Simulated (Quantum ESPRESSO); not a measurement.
# SnS: valence-band photoemission, part 2 of 16

What would valence photoemission of SnS look like, and what sets its shape?

What experiments report for this system:
- Spin–orbit splitting, Sn 3d core-level splitting (3d3/2 - 3d5/2): 8.5 eV (XPS, Al Kalpha; single crystal exfoliated in UHV; 300 K; atomic-like core-level splitting, not a band splitting). “Linear dichroism of the optical properties of SnS and SnSe van der Waals crystals”, 2024, arxiv:2409.17412.

Quantum ESPRESSO 7.5; DFT, PBEsol, plane waves, ultrasoft GBRV pseudopotentials, scalar-relativistic (the session's first sound run).

So far. Step 2 (The base run: self-consistent run): At this level the gap is 0.79 eV on the k-mesh of the self-consistent run, which can miss the band edges.

## 3. The base run: levels for the DOS

The levels for the density of states are solved on the fixed potential, without another SCF cycle.

File nscf.in:

```
&control
  calculation = 'nscf'
  prefix = 'pes'
  outdir = './tmp'
  pseudo_dir = './pp'
  verbosity = 'high'
/
&system
  ibrav = 0
  nat = 8
  ntyp = 2
  ecutwfc = 40.0
  ecutrho = 200.0
  occupations = 'smearing'
  nbnd = 60
  smearing = 'fd'
  degauss = 0.00147
/
&electrons
  conv_thr = 4.8e-08
  mixing_beta = 0.5
  electron_maxstep = 120
  diago_full_acc = .true.
/
ATOMIC_SPECIES
Sn 118.7100 sn_pbesol_v1.4.uspp.F.UPF
S 32.0600 s_pbesol_v1.4.uspp.F.UPF
CELL_PARAMETERS angstrom
 11.200000000 0.000000000 0.000000000
 0.000000000 3.987000000 0.000000000
 0.000000000 0.000000000 4.334000000
ATOMIC_POSITIONS crystal
Sn 0.880600000 0.750000000 0.880200000
Sn 0.619400000 0.250000000 0.380200000
Sn 0.380600000 0.750000000 0.619800000
Sn 0.119400000 0.250000000 0.119800000
S 0.149200000 0.750000000 0.520700000
S 0.350800000 0.250000000 0.020700000
S 0.649200000 0.750000000 0.979300000
S 0.850800000 0.250000000 0.479300000
K_POINTS automatic
4 10 8 0 0 0
```

Run with:

```bash
OMP_NUM_THREADS=1 mpirun -n 4 pw.x -nk 4 -in nscf.in > nscf.out
```

What it wrote:

```text
[banner, memory and clock lines left out]
Program PWSCF v.7.5 starts

          URL

     Atomic positions and unit cell read from directory:
     ./tmp/pes.save/

     Message from routine setup:
     using ibrav=0 with symmetry is DISCOURAGED, use correct ibrav instead

     G-vector sticks info

     bravais-lattice index     =            0
     lattice parameter (alat)  =      21.1649  a.u.
     unit-cell volume          =    1306.0198 (a.u.)^3
     number of atoms/cell      =            8
     number of atomic types    =            2
     number of electrons       =        80.00
     number of Kohn-Sham states=           60
     kinetic-energy cutoff     =      40.0000  Ry
     charge density cutoff     =     200.0000  Ry
     Exchange-correlation= SLA  PW   PSX  PSC
                           (   1   4  10   8   0   0   0)

     celldm(1)=  21.164933  celldm(2)=   0.000000  celldm(3)=   0.000000
     celldm(4)=   0.000000  celldm(5)=   0.000000  celldm(6)=   0.000000

     crystal axes: (cart. coord. in units of alat)
               a(1) = (   1.000000   0.000000   0.000000 )
               a(2) = (   0.000000   0.355982   0.000000 )
               a(3) = (   0.000000   0.000000   0.386964 )

     reciprocal axes: (cart. coord. in units 2 pi/alat)
               b(1) = (  1.000000  0.000000  0.000000 )
               b(2) = (  0.000000  2.809130  0.000000 )
               b(3) = (  0.000000  0.000000  2.584218 )

     PseudoPot. # 1 for Sn read from file:
     ./pp/sn_pbesol_v1.4.uspp.F.UPF
     Pseudo is Ultrasoft + core correction, Zval = 14.0
     Generated by new atomic code, or converted to UPF format
     Using radial grid of  891 points,  6 beta functions with:
                l(1) =   0
                l(2) =   0
                l(3) =   1
                l(4) =   1
                l(5) =   2
                l(6) =   2
     Q(r) pseudized with  8 coefficients,  rinner =    1.350   1.350   1.350
                                                       1.350   1.350

     PseudoPot. # 2 for S  read from file:
     ./pp/s_pbesol_v1.4.uspp.F.UPF
     Pseudo is Ultrasoft + core correction, Zval =  6.0
     Generated by new atomic code, or converted to UPF format
     Using radial grid of  907 points,  6 beta functions with:
                l(1) =   0
                l(2) =   0
                l(3) =   1
                l(4) =   1
                l(5) =   2
                l(6) =   2
     Q(r) pseudized with  8 coefficients,  rinner =    1.300   1.300   1.300
                                                       1.300   1.300

     atomic species   valence    mass     pseudopotential
     Sn               14.00   118.71000     Sn( 1.00)
     S                 6.00    32.06000     S ( 1.00)

      8 Sym. Ops., with inversion, found ( 6 have fractional translation)

                                    s                        frac. trans.

      isym =  1     identity

 cryst.   s( 1) = (     1          0          0      )
                  (     0          1          0      )
                  (     0          0          1      )

 cart.    s( 1) = (  1.0000000  0.0000000  0.0000000 )
                  (  0.0000000  1.0000000  0.0000000 )
                  (  0.0000000  0.0000000  1.0000000 )

      isym =  2     180 deg rotation - cart. axis [0,0,1]

 cryst.   s( 2) = (    -1          0          0      )    f =(  0.5000000 )
                  (     0         -1          0      )       ( -0.0000000 )
                  (     0          0          1      )       (  0.5000000 )

 cart.    s( 2) = ( -1.0000000  0.0000000  0.0000000 )    f =(  0.5000000 )
                  (  0.0000000 -1.0000000  0.0000000 )       ( -0.0000000 )
                  (  0.0000000  0.0000000  1.0000000 )       (  0.1934821 )

      isym =  3     180 deg rotation - cart. axis [0,1,0]

 cryst.   s( 3) = (    -1          0          0      )    f =(  0.0000000 )
                  (     0          1          0      )       (  0.5000000 )
                  (     0          0         -1      )       (  0.0000000 )

 cart.    s( 3) = ( -1.0000000  0.0000000  0.0000000 )    f =(  0.0000000 )
                  (  0.0000000  1.0000000  0.0000000 )       (  0.1779911 )
                  (  0.0000000  0.0000000 -1.0000000 )       (  0.0000000 )

      isym =  4     180 deg rotation - cart. axis [1,0,0]

 cryst.   s( 4) = (     1          0          0      )    f =(  0.5000000 )
                  (     0         -1          0      )       (  0.5000000 )
                  (     0          0         -1      )       (  0.5000000 )

 cart.    s( 4) = (  1.0000000  0.0000000  0.0000000 )    f =(  0.5000000 )
                  (  0.0000000 -1.0000000  0.0000000 )       (  0.1779911 )
                  (  0.0000000  0.0000000 -1.0000000 )       (  0.1934821 )

      isym =  5     inversion

 cryst.   s( 5) = (    -1          0          0      )
                  (     0         -1          0      )
                  (     0          0         -1      )

 cart.    s( 5) = ( -1.0000000  0.0000000  0.0000000 )
                  (  0.0000000 -1.0000000  0.0000000 )
                  (  0.0000000  0.0000000 -1.0000000 )

      isym =  6     inv. 180 deg rotation - cart. axis [0,0,1]

 cryst.   s( 6) = (     1          0          0      )    f =(  0.5000000 )
                  (     0          1          0      )       (  0.0000000 )
                  (     0          0         -1      )       (  0.5000000 )

 cart.    s( 6) = (  1.0000000  0.0000000  0.0000000 )    f =(  0.5000000 )
                  (  0.0000000  1.0000000  0.0000000 )       (  0.0000000 )
                  (  0.0000000  0.0000000 -1.0000000 )       (  0.1934821 )

      isym =  7     inv. 180 deg rotation - cart. axis [0,1,0]

 cryst.   s( 7) = (     1          0          0      )    f =(  0.0000000 )
                  (     0         -1          0      )       (  0.5000000 )
                  (     0          0          1      )       (  0.0000000 )

 cart.    s( 7) = (  1.0000000  0.0000000  0.0000000 )    f =(  0.0000000 )
                  (  0.0000000 -1.0000000  0.0000000 )       (  0.1779911 )
                  (  0.0000000  0.0000000  1.0000000 )       (  0.0000000 )

      isym =  8     inv. 180 deg rotation - cart. axis [1,0,0]

 cryst.   s( 8) = (    -1          0          0      )    f =(  0.5000000 )
                  (     0          1          0      )       (  0.5000000 )
                  (     0          0          1      )       (  0.5000000 )

 cart.    s( 8) = ( -1.0000000  0.0000000  0.0000000 )    f =(  0.5000000 )
                  (  0.0000000  1.0000000  0.0000000 )       (  0.1779911 )
                  (  0.0000000  0.0000000  1.0000000 )       (  0.1934821 )

[...]
k = 0.0000 0.0000 0.3230 (  5585 PWs)   bands (ev):

   -13.0357 -13.0170 -13.0142 -13.0050 -13.0031 -12.9983 -12.9967 -12.9909
   -12.9900 -12.9863 -12.9860 -12.9746 -12.9713 -12.9678 -12.9458 -12.9428
[...]
15.4317  16.3836  16.4727  16.8497

     occupation numbers
[...]
0.0000   0.0000   0.0000   0.0000

          k = 0.0000 0.0000 0.6461 (  5590 PWs)   bands (ev):

[...]
15.5862  15.9730  16.7558  17.0019

     occupation numbers
[...]
0.0000   0.0000   0.0000   0.0000

          k = 0.0000 0.0000 0.9691 (  5600 PWs)   bands (ev):

[...]
16.2268  16.2346  16.8745  17.1901

     occupation numbers
[...]
0.0000   0.0000   0.0000   0.0000

          k = 0.0000 0.0000-1.2921 (  5600 PWs)   bands (ev):

[...]
16.4312  16.4312  17.4307  17.4307

     occupation numbers
[...]
0.0000   0.0000   0.0000   0.0000

          k = 0.0000 0.2809 0.0000 (  5571 PWs)   bands (ev):

[...]
15.0405  16.5475  16.6772  16.9314

     occupation numbers
[...]
0.0000   0.0000   0.0000   0.0000

          k = 0.0000 0.2809 0.3230 (  5586 PWs)   bands (ev):

[...]
15.3166  16.5512  16.7340  16.9141

     occupation numbers
[...]
0.0000   0.0000   0.0000   0.0000

          k = 0.0000 0.2809 0.6461 (  5596 PWs)   bands (ev):

[...]
15.8493  16.4613  16.5189  17.1131

     occupation numbers
[...]
0.0000   0.0000   0.0000   0.0000

          k = 0.0000 0.2809 0.9691 (  5607 PWs)   bands (ev):

[...]
occupation numbers
[...]
k = 0.0000 0.2809-1.2921 (  5588 PWs)   bands (ev):

[...]
occupation numbers
[...]
k = 0.0000 0.5618 0.0000 (  5589 PWs)   bands (ev):

[...]
occupation numbers
[...]
k = 0.0000 0.5618 0.3230 (  5588 PWs)   bands (ev):

[...]
occupation numbers
[...]
k = 0.0000 0.5618 0.6461 (  5581 PWs)   bands (ev):

[...]
occupation numbers
[...]
k = 0.0000 0.5618 0.9691 (  5593 PWs)   bands (ev):

[...]
occupation numbers
[...]
k = 0.0000 0.5618-1.2921 (  5608 PWs)   bands (ev):

[...]
occupation numbers
[...]
k = 0.0000 0.8427 0.0000 (  5599 PWs)   bands (ev):

[...]
occupation numbers
[...]
k = 0.0000 0.8427 0.3230 (  5564 PWs)   bands (ev):

[...]
k = 0.0000 0.8427 0.6461 (  5575 PWs)   bands (ev):

[...]
k = 0.0000 0.8427 0.9691 (  5584 PWs)   bands (ev):

[...]
k = 0.0000 0.8427-1.2921 (  5570 PWs)   bands (ev):

[...]
k = 0.0000 1.1237-1.2921 (  5548 PWs)   bands (ev):

[...]
k = 0.0000-1.4046 0.0000 (  5556 PWs)   bands (ev):

[...]
k = 0.0000-1.4046 0.3230 (  5578 PWs)   bands (ev):

[...]
k = 0.0000-1.4046 0.6461 (  5558 PWs)   bands (ev):

[...]
k = 0.0000-1.4046 0.9691 (  5556 PWs)   bands (ev):

[...]
k = 0.0000-1.4046-1.2921 (  5556 PWs)   bands (ev):

[...]
k = 0.2500 0.0000-1.2921 (  5598 PWs)   bands (ev):

[...]
k = 0.2500 0.2809-1.2921 (  5600 PWs)   bands (ev):

[...]
k = 0.2500 0.5618-1.2921 (  5586 PWs)   bands (ev):

[...]
k = 0.2500 0.8427 0.0000 (  5581 PWs)   bands (ev):

[...]
k = 0.2500 0.8427 0.3230 (  5570 PWs)   bands (ev):

[...]
k = 0.2500 0.8427 0.6461 (  5570 PWs)   bands (ev):

[...]
k = 0.2500 0.8427 0.9691 (  5582 PWs)   bands (ev):

[...]
k = 0.2500 0.8427-1.2921 (  5570 PWs)   bands (ev):

[...]
k = 0.2500 1.1237 0.0000 (  5580 PWs)   bands (ev):

[...]
k = 0.2500 1.1237 0.3230 (  5557 PWs)   bands (ev):

[...]
k = 0.2500 1.1237 0.6461 (  5559 PWs)   bands (ev):

[...]
k = 0.2500 1.1237 0.9691 (  5567 PWs)   bands (ev):

[...]
k = 0.2500 1.1237-1.2921 (  5586 PWs)   bands (ev):

[...]
k = 0.2500-1.4046 0.0000 (  5592 PWs)   bands (ev):

[...]
k = 0.2500-1.4046 0.3230 (  5568 PWs)   bands (ev):

[...]
k = 0.2500-1.4046 0.6461 (  5556 PWs)   bands (ev):

[...]
k = 0.2500-1.4046 0.9691 (  5562 PWs)   bands (ev):

[...]
k = 0.2500-1.4046-1.2921 (  5576 PWs)   bands (ev):

[...]
k =-0.5000 0.0000 0.0000 (  5578 PWs)   bands (ev):

[...]
k =-0.5000 0.0000 0.3230 (  5592 PWs)   bands (ev):

[...]
k =-0.5000 0.0000 0.6461 (  5584 PWs)   bands (ev):

[...]
k =-0.5000 0.0000 0.9691 (  5586 PWs)   bands (ev):

[...]
k =-0.5000 0.0000-1.2921 (  5604 PWs)   bands (ev):

[...]
k =-0.5000 0.2809 0.0000 (  5590 PWs)   bands (ev):

[...]
k =-0.5000 0.2809 0.3230 (  5584 PWs)   bands (ev):

[...]
k =-0.5000 0.2809 0.6461 (  5582 PWs)   bands (ev):

[...]
k =-0.5000 0.2809 0.9691 (  5580 PWs)   bands (ev):

[...]
occupation numbers
[...]
k =-0.5000 0.2809-1.2921 (  5600 PWs)   bands (ev):

[...]
occupation numbers
[...]
k =-0.5000 0.5618 0.0000 (  5598 PWs)   bands (ev):

[...]
occupation numbers
[...]
k =-0.5000 0.5618 0.3230 (  5592 PWs)   bands (ev):

[...]
occupation numbers
[...]
k =-0.5000 0.5618 0.6461 (  5556 PWs)   bands (ev):

[...]
16.4676  16.4676  16.7967  16.7967

     occupation numbers
[...]
0.0000   0.0000   0.0000   0.0000

          k =-0.5000 0.5618 0.9691 (  5572 PWs)   bands (ev):

[...]
16.5696  16.5696  17.3575  17.3575

     occupation numbers
[...]
0.0000   0.0000   0.0000   0.0000

          k =-0.5000 0.5618-1.2921 (  5588 PWs)   bands (ev):

[...]
16.7356  16.7356  17.9155  17.9155

     occupation numbers
[...]
0.0000   0.0000   0.0000   0.0000

          k =-0.5000 0.8427 0.0000 (  5592 PWs)   bands (ev):

[...]
15.9029  15.9029  17.3046  17.3046

     occupation numbers
[...]
1.0000   1.0000   1.0000   1.0000   1.0000   1.0000   1.0000   1.0000
     1.0000   1.0000   1.0000   1.0000   1.0000   1.0000   1.0000   1.0000
     1.0000   1.0000   1.0000   1.0000   1.0000   1.0000   1.0000   1.0000
     1.0000   1.0000   1.0000   1.0000   1.0000   1.0000   1.0000   1.0000
     0.0000   0.0000   0.0000   0.0000   0.0000   0.0000   0.0000   0.0000
     0.0000   0.0000   0.0000   0.0000   0.0000   0.0000   0.0000   0.0000
     0.0000   0.0000   0.0000   0.0000

          k =-0.5000 0.8427 0.3230 (  5584 PWs)   bands (ev):

   -13.0189 -13.0189 -13.0122 -13.0122 -12.9984 -12.9984 -12.9939 -12.9939
   -12.9870 -12.9870 -12.9798 -12.9798 -12.9654 -12.9654 -12.9486 -12.9486
   -1
```

Elapsed: 2.7 min, on 4 MPI ranks of Arm Neoverse V2, shared host; 11 min of CPU time.

This step gave:

```yaml
fermi_energy: 8.517 eV
```

(Part 2 of 16 ends here.)

[Logs are printed without paths, hosts, clocks, repeated set-up lines and the standing remarks that a program may print on its own settings, such as how far it seeks lower states.]

[Hosts, paths, dates, database ids (printed as entryN), source tags and the programs' standing remarks are cut or masked in the printed files.]

[Maps of the electrostatic potential energy from the unnamed code leave out the sawtooth potential of an applied field or a dipole correction, so their vacuum need not be flat; work functions include it.]

[Peak lists hold at most the 14 tallest peaks of each spectrum; further lines can be left out.]
